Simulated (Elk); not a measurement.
# Cost against accuracy in the optics of NaC

Settings are changed, step by step, from a base run on NaC. The cell comes from an older database entry, whose edges can differ from later determinations, mostly by under a per cent.

Program: Elk 11.2.3 (patched build). Level of theory: DFT, PBE, all-electron APW+lo, Dirac cores, scalar-relativistic bands, independent-particle optical response without local fields. Results are calculated unless marked as measured.

**1. The starting structure**

Symmetry: Immm, No. 71, orthorhombic system. The conventional cell has a = 4.189 Å, b = 5.386 Å, c = 6.401 Å, α = 90.00°, β = 90.00°, γ = 90.00°. Na has 6 C at 2.61 to 2.72 Å nearest. C has 1 C at 1.20 Å and 6 Na at 2.61 to 2.72 Å nearest. Farther neighbours are not listed.

Coordinates:

```cif
data_structure
_symmetry_space_group_name_H-M 'P 1'
_symmetry_Int_Tables_number 1
_cell_length_a 4.6779
_cell_length_b 4.6779
_cell_length_c 4.6779
_cell_angle_alpha 126.798
_cell_angle_beta 109.701
_cell_angle_gamma 93.663
_cell_volume 72.21
loop_
_atom_site_label
_atom_site_type_symbol
_atom_site_fract_x
_atom_site_fract_y
_atom_site_fract_z
_atom_site_occupancy
Na1 Na 0.24460 0.24460 0.00000 1
Na2 Na 0.75540 0.75540 0.00000 1
C3 C 0.38860 0.00000 0.38860 1
C4 C 0.61140 0.00000 0.61140 1
```

**2. Ground state**

The self-consistent density comes first; it also tells whether there is a gap, which decides the occupations and the need for a Drude term.

This step: DFT, PBE, all-electron APW+lo, Dirac cores, scalar-relativistic bands, ground state (Elk 11.2.3 (patched build)).

File elk.in:

```
tasks
  0
  120

xctype
  20

nempty
  14

lorbcnd
  .true.

rgkmax
  7.0

swidth
  0.0018375

maxscl
  100

epsengy
  1e-05

sppath
  './'

avec
  -3.958314826947 5.089221426230 6.047785002946
  3.958314826947 -5.089221426230 6.047785002946
  3.958314826947 5.089221426230 -6.047785002946

atoms
  2
  'Na.in'
  2
  0.244600000000 0.244600000000 0.000000000000   0.000 0.000 0.000
  0.755400000000 0.755400000000 0.000000000000   0.000 0.000 0.000
  'C.in'
  2
  0.388600000000 0.000000000000 0.388600000000   0.000 0.000 0.000
  0.611400000000 0.000000000000 0.611400000000   0.000 0.000 0.000

ngridk
  6 6 6
```

Started as:

```sh
> OMP_NUM_THREADS=2 elk
```

Numbers of over 12 decimals in the logs are rounded to 6 here.

Log:

```text
┌─────────────────────────┐
│ Elk code version 11.2.3 │
└─────────────────────────┘

All units are atomic (Hartree, Bohr, etc.)

┌─────────────────────────────────────────────────┐
│ Ground-state run starting from atomic densities │
└─────────────────────────────────────────────────┘

Lattice vectors :
  -3.958314827       5.089221426       6.047785003
   3.958314827      -5.089221426       6.047785003
   3.958314827       5.089221426      -6.047785003

Reciprocal lattice vectors :
 -0.1139002108E-16  0.6173031964      0.5194616958
[...]
species : 2 (C)
   atom 1                    :    3.322505295     (  0.1402017556E-02)
   atom 2                    :    3.322505295     (  0.1402017556E-02)
 total in muffin-tins        :    26.75553626
 total calculated charge     :    33.99712444
 total charge                :    34.00000000
 error                       :   0.2875564953E-02

┌──────────────────────────────┐
│ Self-consistent loop stopped │
└──────────────────────────────┘

Warning : levels lie under every linearisation energy and are empty :   -7.595122083      -4.070100000

Warning : core states of species 2 leak from the muffin-tin :   0.1402017556E-02

Wrote STATE.OUT
[key lines of the parts left out:]
total energy                :     -401.01500382997
```

It took 76 s on 2 threads of Intel Xeon Platinum 8488C (Sapphire Rapids), shared host; peak memory 0.17 GiB.

This step gave:

```
total energy           : -401.0 Ha
Fermi energy           : 0.9319 eV
DOS at the Fermi level : 2.00e-9 states/eV/cell
gap on the k-mesh      : 3.668 eV
direct gap on the mesh : 3.700 eV
```

There is a gap, 3.67 eV on this mesh (points off the mesh can give less), so no carriers' term is needed.

**3. Independent particles**

The spectrum is a sum over vertical transitions between filled and empty bands at the fixed density, so many empty bands are needed.

This step: DFT, PBE, all-electron APW+lo, Dirac cores, scalar-relativistic bands, independent-particle optical response without local fields (Elk 11.2.3 (patched build)).

Changes to elk.in since step 2:

```diff
@@ -1,4 +1,8 @@
 tasks
-  0
-  120
+  121
+
+optcomp
+  1 1
+  2 2
+  3 3
 
@@ -17,9 +21,7 @@
 swidth
-  0.0018375
+  0.0055124
 
-maxscl
-  100
-
-epsengy
-  1e-05
+wplot
+  400 100 0
+  0.0 1.10248
```

Started as:

```sh
> OMP_NUM_THREADS=2 elk
```

Log:

```text
┌─────────────────────────────────┐
│ Elk code version 11.2.3 started │
└─────────────────────────────────┘

Info(readinput): the functional depends on the density's gradient
 muffin-tin radial points multiplied by    2.00000
 (not where nrmtscf is given)

┌────────────────────┐
│ Current task : 121 │
└────────────────────┘
Info(checkmt): changed muffin-tin radius of species 2 (C) from   1.8000 to   1.1089

Info(dielectric):
 dielectric tensor written to EPSILON_ij.OUT
 optical conductivity written to SIGMA_ij.OUT
 for components
  i = 1, j = 1
  i = 2, j = 2
  i = 3, j = 3

┌──────────────────┐
│ Elk code stopped │
└──────────────────┘
```

Elapsed: 5 s, on 2 threads; peak memory 0.04 GiB; 10 s of CPU time.

This step gave:

| Property | Result |
| --- | --- |
| electronic dielectric constant ε∞, mean over x, y and z (by symmetry where fewer were run) | 2.846 |
| centre of weight of the strongest loss peak in the window | 13.07 eV |

The Im ε has structure finer than the step of the table below, so its rows give means over 1 eV, whole bins alone (the curve runs from 0 to 29.9 eV). Peaks (eV: height): E ∥ x 7.2: 5.08, 8.8: 3.89; E ∥ y 6.2: 8.17; E ∥ z 6.2: 3.18, 8.2: 4.80.

Sum at mesh points, not converged in k; values under the direct gap are tails of Lorentzian lines. Im ε against photon energy; means over each step:

```tsv
photon energy (eV)	E ∥ x	E ∥ y	E ∥ z
1	0.00794	0.0159	0.00911
2	0.0183	0.0380	0.0216
3	0.0368	0.0815	0.0487
4	0.120	0.286	0.246
5	0.545	1.66	0.982
6	1.70	7.24	2.31
7	4.07	5.78	2.81
8	3.01	3.20	3.87
9	3.42	1.52	2.87
10	1.93	1.05	1.62
11	1.06	1.27	1.06
12	0.896	0.613	0.839
13	0.487	0.213	0.619
14	0.348	0.288	0.456
15	0.352	0.263	0.363
16	0.308	0.216	0.456
17	0.319	0.441	0.418
18	0.456	0.579	0.366
19	0.468	0.388	0.347
20	0.299	0.216	0.320
21	0.203	0.197	0.249
22	0.174	0.145	0.227
23	0.150	0.144	0.189
24	0.0999	0.127	0.149
25	0.102	0.170	0.110
26	0.117	0.272	0.116
27	0.150	0.220	0.118
28	0.149	0.151	0.113
29	0.185	0.138	0.166
```

**4. RPA with local fields**

The induced potential is part of this response.

This step: DFT, PBE, all-electron APW+lo, Dirac cores, scalar-relativistic bands, RPA, optical limit (Elk 11.2.3 (patched build)).

Changes to elk.in since step 3:

```diff
@@ -1,3 +1,9 @@
 tasks
-  121
+  320
+
+fxctype
+  1
+
+gmaxrf
+  1.5
```

Started as:

```sh
> OMP_NUM_THREADS=2 elk
```

Log:

```text
┌─────────────────────────────────┐
│ Elk code version 11.2.3 started │
└─────────────────────────────────┘

Info(readinput): the functional depends on the density's gradient
 muffin-tin radial points multiplied by    2.00000
 (not where nrmtscf is given)

┌────────────────────┐
│ Current task : 320 │
└────────────────────┘
Info(checkmt): changed muffin-tin radius of species 2 (C) from   1.8000 to   1.1089

Warning(linengy): could not find 1 linearisation energies in s.c. loop 1

Info(tddftlr):
 Dielectric tensor written to EPSILON_TDDFT_ij.OUT
 Inverse written to EPSINV_TDDFT_ij.OUT
 Macroscopic part written to EPSM_TDDFT_ij.OUT
 for components
  i = 1, j = 1
  i = 2, j = 2
  i = 3, j = 3

 Faraday angle parameters Δδ and Δβ written to FARADAY.OUT
 MOKE Kerr angle written to KERR_TDDFT.OUT
 Magnetic linear dichroism (MLD) spectrum written to MLD.OUT

 Note that the q-vector is zero and therefore the head of the
 tensor is a 3 × 3 matrix and the wings are 3 × ngrf matrices

┌──────────────────┐
│ Elk code stopped │
└──────────────────┘
```

Elapsed: 2 min, on 2 threads; peak memory 0.1 GiB; 3.9 min of CPU time.

Numbers from this step:

```
electronic dielectric constant ε∞, mean over x, y and z (by symmetry where fewer were run) : 2.396
centre of weight of the strongest loss peak in the window                                  : 13.11 eV
```

The runs together, line E ∥ x. Table of Im ε, E ∥ x by photon energy; read off at these points:

```tsv
photon energy (eV)	base run	RPA with local fields
0.0	0	-
1.0	0.00785	0.00574
2.0	0.0180	0.0132
3.0	0.0355	0.0264
4.0	0.126	0.104
5.0	0.497	0.433
6.0	1.51	1.25
7.0	4.55	2.28
7.2	5.08	2.47
7.4	4.08	2.55
8.0	2.81	1.63
8.8	3.77	2.58
9.0	3.53	2.52
10.0	1.87	1.73
11.0	1.08	1.37
12.0	0.946	1.16
13.0	0.438	0.548
14.0	0.312	0.358
15.0	0.351	0.340
16.0	0.302	0.277
17.0	0.302	0.217
18.0	0.427	0.309
19.0	0.478	0.332
20.0	0.272	0.484
21.0	0.203	0.333
22.0	0.193	0.368
23.0	0.144	0.302
24.0	0.0927	0.145
25.0	0.0903	0.123
26.0	0.120	0.167
27.0	0.166	0.188
28.0	0.153	0.175
29.0	0.192	0.209
```

ε∞ goes from 2.85 to 2.40 and the centre of weight of the strongest loss peak stays at 13.1 eV, at 2.4 times the base run's time with the bands' step included (this step alone took 2 min, against 5 s).

**5. RPA-bootstrap kernel with scissors of 1.5 eV**

The RPA-bootstrap kernel takes its long-range strength once from the RPA dielectric constant, with no iteration.

This step: DFT, PBE, all-electron APW+lo, Dirac cores, scalar-relativistic bands, linear-response TDDFT with the rbo kernel, optical limit (Elk 11.2.3 (patched build)).

Changes to elk.in since step 4:

```diff
@@ -4,3 +4,3 @@
 fxctype
-  1
+  212
 
@@ -33,2 +33,5 @@
 
+scissor
+  0.055124
+
 sppath
```

Started as:

```sh
> OMP_NUM_THREADS=2 elk
```

Log:

```text
┌─────────────────────────────────┐
│ Elk code version 11.2.3 started │
└─────────────────────────────────┘

Info(readinput): the functional depends on the density's gradient
 muffin-tin radial points multiplied by    2.00000
 (not where nrmtscf is given)

┌────────────────────┐
│ Current task : 320 │
└────────────────────┘
Info(checkmt): changed muffin-tin radius of species 2 (C) from   1.8000 to   1.1089

Warning(linengy): could not find 1 linearisation energies in s.c. loop 1

Error(genvfxc): fxctype not defined : 212 0 0
```

Elapsed: 2.1 min, on 2 threads; peak memory 0.1 GiB.

The run ended with an error.

The program's message: “Error(genvfxc): fxctype not defined : 212 0 0”

**6. Long-range kernel, α = 0.5 with scissors of 1.5 eV**

The long-range kernel −α/q² adds an attraction of electron and hole with one typed parameter; it suits continuum excitons, not bound series.

This step: DFT, PBE, all-electron APW+lo, Dirac cores, scalar-relativistic bands, linear-response TDDFT with the long-range kernel, α = 0.5, optical limit (Elk 11.2.3 (patched build)).

Changes to elk.in since step 5:

```diff
@@ -4,3 +4,3 @@
 fxctype
-  212
+  200
 
@@ -13,2 +13,5 @@
   3 3
+
+fxclrc
+  0.5 0.0
```

Started as:

```sh
> OMP_NUM_THREADS=2 elk
```

Log:

```text
┌─────────────────────────────────┐
│ Elk code version 11.2.3 started │
└─────────────────────────────────┘

Info(readinput): the functional depends on the density's gradient
 muffin-tin radial points multiplied by    2.00000
 (not where nrmtscf is given)

Info(elk): several copies of Elk may be running in this path
(this could be intentional, or result from a previous crash,
 or arise from an incorrect MPI compilation)

┌────────────────────┐
│ Current task : 320 │
└────────────────────┘
Info(checkmt): changed muffin-tin radius of species 2 (C) from   1.8000 to   1.1089

Warning(linengy): could not find 1 linearisation energies in s.c. loop 1

Info(tddftlr):
 Dielectric tensor written to EPSILON_TDDFT_ij.OUT
 Inverse written to EPSINV_TDDFT_ij.OUT
 Macroscopic part written to EPSM_TDDFT_ij.OUT
 for components
  i = 1, j = 1
  i = 2, j = 2
  i = 3, j = 3

 Faraday angle parameters Δδ and Δβ written to FARADAY.OUT
 MOKE Kerr angle written to KERR_TDDFT.OUT
 Magnetic linear dichroism (MLD) spectrum written to MLD.OUT

 Note that the q-vector is zero and therefore the head of the
 tensor is a 3 × 3 matrix and the wings are 3 × ngrf matrices

┌──────────────────┐
│ Elk code stopped │
└──────────────────┘
```

Wall time 2.1 min (2 threads); peak memory 0.11 GiB; 4.1 min of CPU time.

Read-outs, printed or worked out from the files:

* electronic dielectric constant ε∞, mean over x, y and z (by symmetry where fewer were run): 2.268
* centre of weight of the strongest loss peak in the window: 14.61 eV

The Im ε, E ∥ x has structure finer than the step of the table below, so its rows give means over 1 eV, whole bins alone (the curve runs from 0.075 to 29.9 eV). Peaks (eV: height): RPA with local fields 7.3: 2.61, 8.8: 2.71; long-range kernel, α = 0.5 with scissors of 1.5 eV 8.8: 2.87, 10.3: 2.81.

The runs together, line E ∥ x. Table of Im ε, E ∥ x by photon energy; means over each step:

```tsv
photon energy (eV)	RPA with local fields	long-range kernel, α = 0.5 with scissors of 1.5 eV
1	0.00580	0.00359
2	0.0134	0.00783
3	0.0274	0.0138
4	0.0983	0.0240
5	0.475	0.0563
6	1.37	0.230
7	2.27	1.06
8	1.91	2.23
9	2.33	2.37
10	1.82	2.36
11	1.33	2.02
12	1.06	1.54
13	0.610	1.12
14	0.386	0.836
15	0.350	0.439
16	0.288	0.339
17	0.234	0.324
18	0.318	0.247
19	0.364	0.283
20	0.463	0.338
21	0.340	0.469
22	0.307	0.384
23	0.279	0.328
24	0.170	0.291
25	0.150	0.220
26	0.158	0.154
27	0.176	0.154
28	0.165	0.166
29	0.204	0.181
```

Against “RPA with local fields”: ε∞ goes from 2.40 to 2.27 and the centre of weight of the strongest loss peak goes from 13.1 to 14.6 eV, at about the same cost with the bands' step included (this step alone took 2.1 min, against 2 min). Kernel and scissors change together here, so their effects are mixed.

**7. ALDA kernel**

The adiabatic LDA kernel adds short-range exchange and correlation to the response; in crystals it binds no excitons.

This step: DFT, PBE, all-electron APW+lo, Dirac cores, scalar-relativistic bands, linear-response TDDFT with the ALDA kernel, optical limit (Elk 11.2.3 (patched build)).

Changes to elk.in since step 6:

```diff
@@ -4,3 +4,3 @@
 fxctype
-  200
+  3
 
@@ -13,5 +13,2 @@
   3 3
-
-fxclrc
-  0.5 0.0
 
@@ -35,5 +32,2 @@
   0.0 1.10248
-
-scissor
-  0.055124
```

Started as:

```sh
> OMP_NUM_THREADS=2 elk
```

Log:

```text
┌─────────────────────────────────┐
│ Elk code version 11.2.3 started │
└─────────────────────────────────┘

Info(readinput): the functional depends on the density's gradient
 muffin-tin radial points multiplied by    2.00000
 (not where nrmtscf is given)

┌────────────────────┐
│ Current task : 320 │
└────────────────────┘
Info(checkmt): changed muffin-tin radius of species 2 (C) from   1.8000 to   1.1089

Warning(linengy): could not find 1 linearisation energies in s.c. loop 1

Info(tddftlr):
 Dielectric tensor written to EPSILON_TDDFT_ij.OUT
 Inverse written to EPSINV_TDDFT_ij.OUT
 Macroscopic part written to EPSM_TDDFT_ij.OUT
 for components
  i = 1, j = 1
  i = 2, j = 2
  i = 3, j = 3

 Faraday angle parameters Δδ and Δβ written to FARADAY.OUT
 MOKE Kerr angle written to KERR_TDDFT.OUT
 Magnetic linear dichroism (MLD) spectrum written to MLD.OUT

 Note that the q-vector is zero and therefore the head of the
 tensor is a 3 × 3 matrix and the wings are 3 × ngrf matrices

┌──────────────────┐
│ Elk code stopped │
└──────────────────┘
```

It took 2.1 min on 2 threads; peak memory 0.11 GiB; 4 min of CPU time.

Read-outs, printed or worked out from the files:

- electronic dielectric constant ε∞, mean over x, y and z (by symmetry where fewer were run): 2.497
- centre of weight of the strongest loss peak in the window: 13.09 eV

The Im ε, E ∥ x has structure finer than the step of the table below, so its rows give means over 1 eV, whole bins alone (the curve runs from 0.075 to 29.9 eV). Peaks (eV: height): RPA with local fields 7.3: 2.61, 8.8: 2.71; ALDA kernel 7.3: 3.26, 8.8: 3.02.

The runs together, line E ∥ x. Table of Im ε, E ∥ x by photon energy; means over each step:

```tsv
photon energy (eV)	RPA with local fields	ALDA kernel
1	0.00580	0.00649
2	0.0134	0.0150
3	0.0274	0.0307
4	0.0983	0.110
5	0.475	0.514
6	1.37	1.51
7	2.27	2.73
8	1.91	2.13
9	2.33	2.63
10	1.82	2.10
11	1.33	1.27
12	1.06	1.02
13	0.610	0.567
14	0.386	0.376
15	0.350	0.352
16	0.288	0.292
17	0.234	0.252
18	0.318	0.369
19	0.364	0.438
20	0.463	0.459
21	0.340	0.311
22	0.307	0.262
23	0.279	0.231
24	0.170	0.138
25	0.150	0.130
26	0.158	0.144
27	0.176	0.174
28	0.165	0.163
29	0.204	0.204
```

Against “RPA with local fields”: ε∞ goes from 2.40 to 2.50 and the centre of weight of the strongest loss peak stays at 13.1 eV, at about the same cost with the bands' step included (this step alone took 2.1 min, against 2 min).

**8. Cost and result**

Missteps, static runs and runs along another axis are left out of this table.

Times include the step that made the bands; memory is that of the last step alone.

Times are for 2 threads of Intel Xeon Platinum 8488C (Sapphire Rapids), shared host. The series side by side:

```tsv
no.	run	electronic dielectric constant ε∞, mean over x, y and z (by symmetry where fewer were run)	centre of weight of the strongest loss peak in the window (eV)	time	memory (GiB)
1	independent particles	2.846	13.07	81 s	0.04
2	RPA with local fields	2.396	13.11	3.3 min	0.1
3	long-range kernel, α = 0.5 with scissors of 1.5 eV	2.268	14.61	3.4 min	0.11
4	ALDA kernel	2.497	13.09	3.4 min	0.11
```

**9. Results**

- electronic dielectric constant ε∞, mean over x, y and z (by symmetry where fewer were run) (independent particles): 2.85
- centre of weight of the strongest loss peak in the window, first axis: 13.1 eV

What this shows: ε∞ moves most in “long-range kernel, α = 0.5 with scissors of 1.5 eV, local fields included” (-20 %), “RPA with local fields” (-16 %) and “ALDA kernel, local fields included” (-12 %). On the mesh the gap is 3.67 eV and the least direct gap 3.70 eV. Across the runs of step 8 the electronic dielectric constant ε∞, mean over x, y and z (by symmetry where fewer were run) runs from 2.27 (long-range kernel, α = 0.5 with scissors of 1.5 eV) to 2.85 (independent particles), while the wall time spans a factor of 2.5. In the base spectrum excitons and phonon-assisted transitions are missing, and so are local fields; PBE gaps are as a rule too small, which pulls the onset down and ε∞ up. Long-range and bootstrap kernels model the attraction of electron and hole only roughly. In the base run the sum runs over mesh points 0.32 Å⁻¹ apart with no interpolation, so peaks are partly noise of the mesh and static values carry its error. Besides steps told in other documents, this task had 1 step that the program refused or didn't finish; those not told in a step above aren't shown.

[Machine, clock and banner lines and Python warnings are left out of the logs.]

[Logs are printed without paths, hosts, clocks, repeated set-up lines and the standing remarks that a program may print on its own settings, such as how far it seeks lower states.]

[Hosts, paths, dates, database ids (printed as entryN), source tags and the programs' standing remarks are cut or masked in the printed files.]
